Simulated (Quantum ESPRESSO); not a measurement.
# Magnetic state of NdSb from several starts

Aim: find out which collinear order of NdSb costs least.

Method: PBE with U = 4.8 eV on Nd f (atomic projectors); plane waves with SSSP 1.3 efficiency PBE potentials, no spin-orbit coupling, in Quantum ESPRESSO 7.5.

## 1. The structure

Symmetry: Fm-3m, No. 225, cubic system. The conventional cell has a = 6.338 Å, b = 6.338 Å, c = 6.338 Å, α = 90.00°, β = 90.00°, γ = 90.00°. Nearest to Nd lie 6 Sb at 3.17 Å. Nearest to Sb lie 6 Nd at 3.17 Å. Farther neighbours are not listed.

The cell comes from the Crystallography Open Database.

## 2. Run 1 (ferro +)

The signs are those of the starting moments on the seeded atoms, the atoms that are given a moment.

Contents of pw.in:

```
&CONTROL
  calculation = 'scf'
  prefix = 'pwscf'
  outdir = './tmp'
  pseudo_dir = './pseudo'
  disk_io = 'nowf'
  tprnfor = .true.
  tstress = .true.
/
&SYSTEM
  ibrav = 0
  celldm(1) = 8
  nat = 2
  ntyp = 2
  ecutwfc = 50
  ecutrho = 400
  nbnd = 23
  occupations = 'smearing'
  smearing = 'fd'
  degauss = 0.00367493
  nspin = 2
  starting_magnetization(1) = 0.2143
  starting_magnetization(2) = 0
/
&ELECTRONS
  conv_thr = 4d-09
  electron_maxstep = 150
  mixing_beta = 0.3
/
ATOMIC_SPECIES
Nd    144.2420 Nd.paw.z_14.atompaw.wentzcovitch.v1.2.upf
Sb    121.7600 sb_pbe_v1.4.uspp.F.UPF
CELL_PARAMETERS alat
   0.0000000000000    0.7485677611174    0.7485677611174
   0.7485677611174    0.0000000000000    0.7485677611174
   0.7485677611174    0.7485677611174    0.0000000000000
ATOMIC_POSITIONS crystal
Nd      0.0000000000    0.0000000000    0.0000000000
Sb      0.5000000000    0.5000000000    0.5000000000
K_POINTS automatic
8 8 8 0 0 0
HUBBARD {atomic}
U Nd-4f 4.8000
```

The run is started by

```bash
OMP_NUM_THREADS=1 mpirun -n 4 pw.x -nk 4 -in pw.in > pw.out
```

The log of the run:

```text
Program PWSCF v.7.5 starts

     file Nd.paw.z_14.atompaw.wentzcovitch.v1.2.upf: wavefunction(s)  6S 0P 5D 0D 0F renormalized
     Message from routine setup:
     using ibrav=0 with symmetry is DISCOURAGED, use correct ibrav instead

     K-points division:     npool     =       4
     Subspace diagonalization in iterative solution of the eigenvalue problem:

     G-vector sticks info
     --------------------
     sticks:   dense  smooth     PW     G-vecs:    dense   smooth      PW
     Sum        1969     979    301                58071    20395    3383

     Using Slab Decomposition

     bravais-lattice index     =            0
     lattice parameter (alat)  =       8.0000  a.u.
     unit-cell volume          =     429.5298 (a.u.)^3
     number of atoms/cell      =            2
     number of atomic types    =            2
     number of electrons       =        29.00
     number of Kohn-Sham states=           23
     kinetic-energy cutoff     =      50.0000  Ry
     charge density cutoff     =     400.0000  Ry
     scf convergence threshold =      4.0E-09
     mixing beta               =       0.3000
     number of iterations used =            8  plain     mixing
     Exchange-correlation=  SLA  PW   PBX  PBC
                           (   1   4   3   4   0   0   0)
     Hubbard projectors: atomic
     Hubbard parameters of DFT+U (Dudarev formulation) in eV:
     U(Nd-4f) =  4.8000

     Internal variables: lda_plus_u =T, lda_plus_u_kind = 0

     Internal variables: orbital_resolved =F, hub_pot_fix =F, apply_U = F

     celldm(1)=   8.000000  celldm(2)=   0.000000  celldm(3)=   0.000000
     celldm(4)=   0.000000  celldm(5)=   0.000000  celldm(6)=   0.000000

     crystal axes: (cart. coord. in units of alat)
               a(1) = (   0.000000   0.748568   0.748568 )
               a(2) = (   0.748568   0.000000   0.748568 )
               a(3) = (   0.748568   0.748568   0.000000 )

     reciprocal axes: (cart. coord. in units 2 pi/alat)
               b(1) = ( -0.667942  0.667942  0.667942 )
               b(2) = (  0.667942 -0.667942  0.667942 )
               b(3) = (  0.667942  0.667942 -0.667942 )

     PseudoPot. # 1 for Nd read from file:
     Nd.paw.z_14.atompaw.wentzcovitch.v1.2.upf
     Pseudo is Projector augmented-wave + core cor, Zval = 14.0
     Generated using ATOMPAW code
     Shape of augmentation charge: BESSEL
     Using radial grid of 1105 points,  8 beta functions with:
                l(1) =   0
                l(2) =   0
                l(3) =   1
                l(4) =   1
                l(5) =   2
                l(6) =   2
                l(7) =   3
                l(8) =   3
     Q(r) pseudized with 0 coefficients

     PseudoPot. # 2 for Sb read from file:
     sb_pbe_v1.4.uspp.F.UPF
     Pseudo is Ultrasoft + core correction, Zval = 15.0
     Generated by new atomic code, or converted to UPF format
     Using radial grid of  891 points,  6 beta functions with:
                l(1) =   0
                l(2) =   0
                l(3) =   1
                l(4) =   1
                l(5) =   2
                l(6) =   2
     Q(r) pseudized with  8 coefficients,  rinner =    1.350   1.350   1.350
                                                       1.350   1.350

     atomic species   valence    mass     pseudopotential
     Nd               14.00   144.24200     Nd( 1.00)
     Sb               15.00   121.76000     Sb( 1.00)

     Starting magnetic structure
     atomic species   magnetization
     Nd              0.214
     Sb              0.000

     48 Sym. Ops., with inversion, found

   Cartesian axes

     site n.     atom                  positions (alat units)
         1        Nd     tau(   1) = (   0.0000000   0.0000000   0.0000000  )
         2        Sb     tau(   2) = (   0.7485678   0.7485678   0.7485678  )

     number of k points=    29  Fermi-Dirac smearing, width (Ry)=  0.0037
                       cart. coord. in units 2pi/alat
        k(    1) = (   0.0000000   0.0000000   0.0000000), wk =   0.0019531
        k(    2) = (   0.0834928   0.0834928  -0.0834928), wk =   0.0156250
        k(    3) = (   0.1669856   0.1669856  -0.1669856), wk =   0.0156250
        k(    4) = (   0.2504783   0.2504783  -0.2504783), wk =   0.0156250
        k(    5) = (  -0.3339711  -0.3339711   0.3339711), wk =   0.0078125
        [... 24 further k-points ...]

     Dense  grid:    58071 G-vectors     FFT dimensions: (  54,  54,  54)

     Smooth grid:    20395 G-vectors     FFT dimensions: (  40,  40,  40)

     Check: negative core charge=   -0.000001
     Generating pointlists ...
     new r_m :   0.3088 (alat units)  2.4703 (a.u.) for type    1
     new r_m :   0.3088 (alat units)  2.4703 (a.u.) for type    2

     Initial potential from superposition of free atoms

     starting charge      27.9938, renormalised to      29.0000

     STARTING HUBBARD OCCUPATIONS:

     =================== HUBBARD OCCUPATIONS ===================
     ------------------------ ATOM    1 ------------------------
     Tr[ns(  1)] (up, down, total) =   3.00000  0.00000  3.00000
     Atomic magnetic moment for atom   1 =   3.00000
     [... lines left out ...]
     Number of occupied Hubbard levels =    3.0000

     Atomic wfc used for Hubbard projectors are NOT orthogonalized

     Starting wfcs are   41 randomized atomic wfcs
     Checking if some PAW data can be deallocated...

     Self-consistent Calculation

     iteration #  1     ecut=    50.00 Ry     beta= 0.30
     Davidson diagonalization with overlap
     ethr =  1.00E-02,  avg # of iterations =  2.1

     =================== HUBBARD OCCUPATIONS ===================
     ------------------------ ATOM    1 ------------------------
     Tr[ns(  1)] (up, down, total) =   1.88237  0.04368  1.92605
     Atomic magnetic moment for atom   1 =   1.83869
     [... lines left out ...]
     Number of occupied Hubbard levels =    1.9260

     total energy              =    -721.57487930 Ry
     estimated scf accuracy    <       1.57417813 Ry

     total magnetization       =     2.25 Bohr mag/cell
     absolute magnetization    =     2.40 Bohr mag/cell

     iteration #  2     ecut=    50.00 Ry     beta= 0.30
     Davidson diagonalization with overlap
     ethr =  5.43E-03,  avg # of iterations =  2.7

     total energy              =    -721.37641308 Ry
     estimated scf accuracy    <      11.74876539 Ry

     total magnetization       =     7.10 Bohr mag/cell
     absolute magnetization    =     7.10 Bohr mag/cell

     iteration #  3     ecut=    50.00 Ry     beta= 0.30
     Davidson diagonalization with overlap
     ethr =  5.43E-03,  avg # of iterations =  1.6

     total energy              =    -722.14473628 Ry
     estimated scf accuracy    <       0.20928945 Ry

     total magnetization       =     2.97 Bohr mag/cell
     absolute magnetization    =     3.14 Bohr mag/cell

     [... further iterations left out ...]

     iteration # 30     ecut=    50.00 Ry     beta= 0.30
     Davidson diagonalization with overlap
     ethr =  2.83E-09,  avg # of iterations =  3.6

     total energy              =    -722.42178619 Ry
     estimated scf accuracy    <       0.00000030 Ry

     total magnetization       =     3.03 Bohr mag/cell
     absolute magnetization    =     3.19 Bohr mag/cell

     iteration # 31     ecut=    50.00 Ry     beta= 0.30
     Davidson diagonalization with overlap
     ethr =  1.02E-09,  avg # of iterations =  2.4

     total energy              =    -722.42178646 Ry
     estimated scf accuracy    <       0.00000029 Ry

     total magnetization       =     3.03 Bohr mag/cell
     absolute magnetization    =     3.19 Bohr mag/cell

     iteration # 32     ecut=    50.00 Ry     beta= 0.30
     Davidson diagonalization with overlap
     ethr =  9.97E-10,  avg # of iterations =  1.0

     total energy              =    -722.42178646 Ry
     estimated scf accuracy    <       0.00000007 Ry

     total magnetization       =     3.03 Bohr mag/cell
     absolute magnetization    =     3.19 Bohr mag/cell

     iteration # 33     ecut=    50.00 Ry     beta= 0.30
     Davidson diagonalization with overlap
     ethr =  2.40E-10,  avg # of iterations =  2.1

     Magnetic moment per site  (integrated on atomic sphere of radius R)
     atom   1 (R=0.309)  charge= 11.5751  magn=  3.0538
     atom   2 (R=0.309)  charge= 13.5275  magn= -0.0655

     End of self-consistent calculation

     =================== HUBBARD OCCUPATIONS ===================
     ------------------------ ATOM    1 ------------------------
     Tr[ns(  1)] (up, down, total) =   3.07240  0.04098  3.11337
     Atomic magnetic moment for atom   1 =   3.03142
     [... lines left out ...]
     Number of occupied Hubbard levels =    3.1134

     [... lines left out ...]
     the Fermi energy is    10.6371 ev

!    total energy              =    -722.42178647 Ry
     estimated scf accuracy    <          7.1E-10 Ry
     smearing contrib. (-TS)   =      -0.00090107 Ry
     internal energy E=F+TS    =    -722.42088540 Ry

     The total energy is F=E-TS. E is the sum of the following terms:
     one-electron contribution =    -109.74345137 Ry
     hartree contribution      =      74.55916942 Ry
     xc contribution           =     -58.20781000 Ry
     ewald contribution        =    -199.37362962 Ry
     Hubbard energy            =       0.02033692 Ry
     one-center paw contrib.   =    -429.67550074 Ry

     total magnetization       =     3.03 Bohr mag/cell
     absolute magnetization    =     3.19 Bohr mag/cell

     convergence has been achieved in  33 iterations

     Forces acting on atoms (cartesian axes, Ry/au):

     atom    1 type  1   force =    -0.00000000    0.00000000   -0.00000000
     atom    2 type  2   force =     0.00000000    0.00000000   -0.00000000

     Total force =     0.000000     Total SCF correction =     0.000000

     Computing stress (Cartesian axis) and pressure

          total   stress  (Ry/bohr**3)                   (kbar)     P=       18.23
   0.00012395   0.00000000   0.00000000           18.23        0.00        0.00
  -0.00000000   0.00012395  -0.00000000           -0.00       18.23       -0.00
   0.00000000  -0.00000000   0.00012395            0.00       -0.00       18.23

=------------------------------------------------------------------------------=
   JOB DONE.
=------------------------------------------------------------------------------=
```

Wall time 1.9 min (4 MPI ranks of Arm Neoverse V1, shared host); peak memory 0.91 GiB.

Spin moment in the atom's sphere by atom:

| atom | spin moment in the atom's sphere (μB) |
| --- | --- |
| Nd1 | 3.05 |
| Sb2 | -0.07 |

Numbers from this step:

```
smearing term TS       : 0.01226 eV
pressure               : 1.823 GPa
magnetization          : 3.032 μB
absolute magnetization : 3.19 μB
final state            : ferromagnetic
```

Spin density in the ac plane of the conventional cell at fractional y = 0.000, with atoms of Nd and Sb within 0.2 Å of it.

Ten even steps from '_' (0.0 e/Å³) to '@' (3.9 e/Å³), each cell a mean:
```
%%==..__________________________::**
--________________________________::
____________________________________
____________________________________
____________________________________
____________________________________
________________....________________
________________==++..______________
______________--%%@@++..____________
______________::**%%==..____________
________________::--________________
____________________________________
____________________________________
____________________________________
____________________________________
..________________________________..
++..______________________________==
@@++..__________________________--%%
```
Columns run along a (6.3 Å), rows up along c (6.3 Å), edges of the conventional cell, whose origin can differ from the input's. Atoms in or near the plane, at fractional coordinates: Nd at (0.00, 0.00), Nd at (0.50, 0.50), Sb at (0.50, 0.00), Sb at (0.00, 0.50).

Valence density in the ac plane of the conventional cell at fractional y = 0.000, with atoms of Nd and Sb within 0.2 Å of it. It is the smooth field of the valence electrons, not physical close to the nuclei.

Ten steps, logarithmic in the rise over the least value, from '0' (0 e/Å³) to '9' (15 e/Å³), each cell a mean:
```
765211369974211467
653101246653111246
431000123322100124
210000011211000011
110000001110000011
221000012321000112
432100135542101234
863211356764211257
984212467775312369
974211467765211369
653111246653101246
322100124431000123
211000011210000011
110000011110000001
321000112221000012
542101234432100135
764211257863211356
775312369984212467
```
Columns run along a (6.3 Å), rows up along c (6.3 Å), edges of the conventional cell, whose origin can differ from the input's. Atoms in or near the plane, at fractional coordinates: Nd at (0.00, 0.00), Nd at (0.50, 0.50), Sb at (0.50, 0.00), Sb at (0.00, 0.50).

(Part 1 of 2 ends here.)

[Logs and program files are shortened in this print: banners, set-up blocks, solver, clock and traceback lines can be left out without a mark of their own.]

[Logs are printed without paths, hosts, clocks, repeated set-up lines and the standing remarks that a program may print on its own settings, such as how far it seeks lower states.]

[Hosts, paths, dates, database ids (printed as entryN), source tags and the programs' standing remarks are cut or masked in the printed files.]

[Where a cell is said to come from a database of computed structures, the database is the Materials Project.]
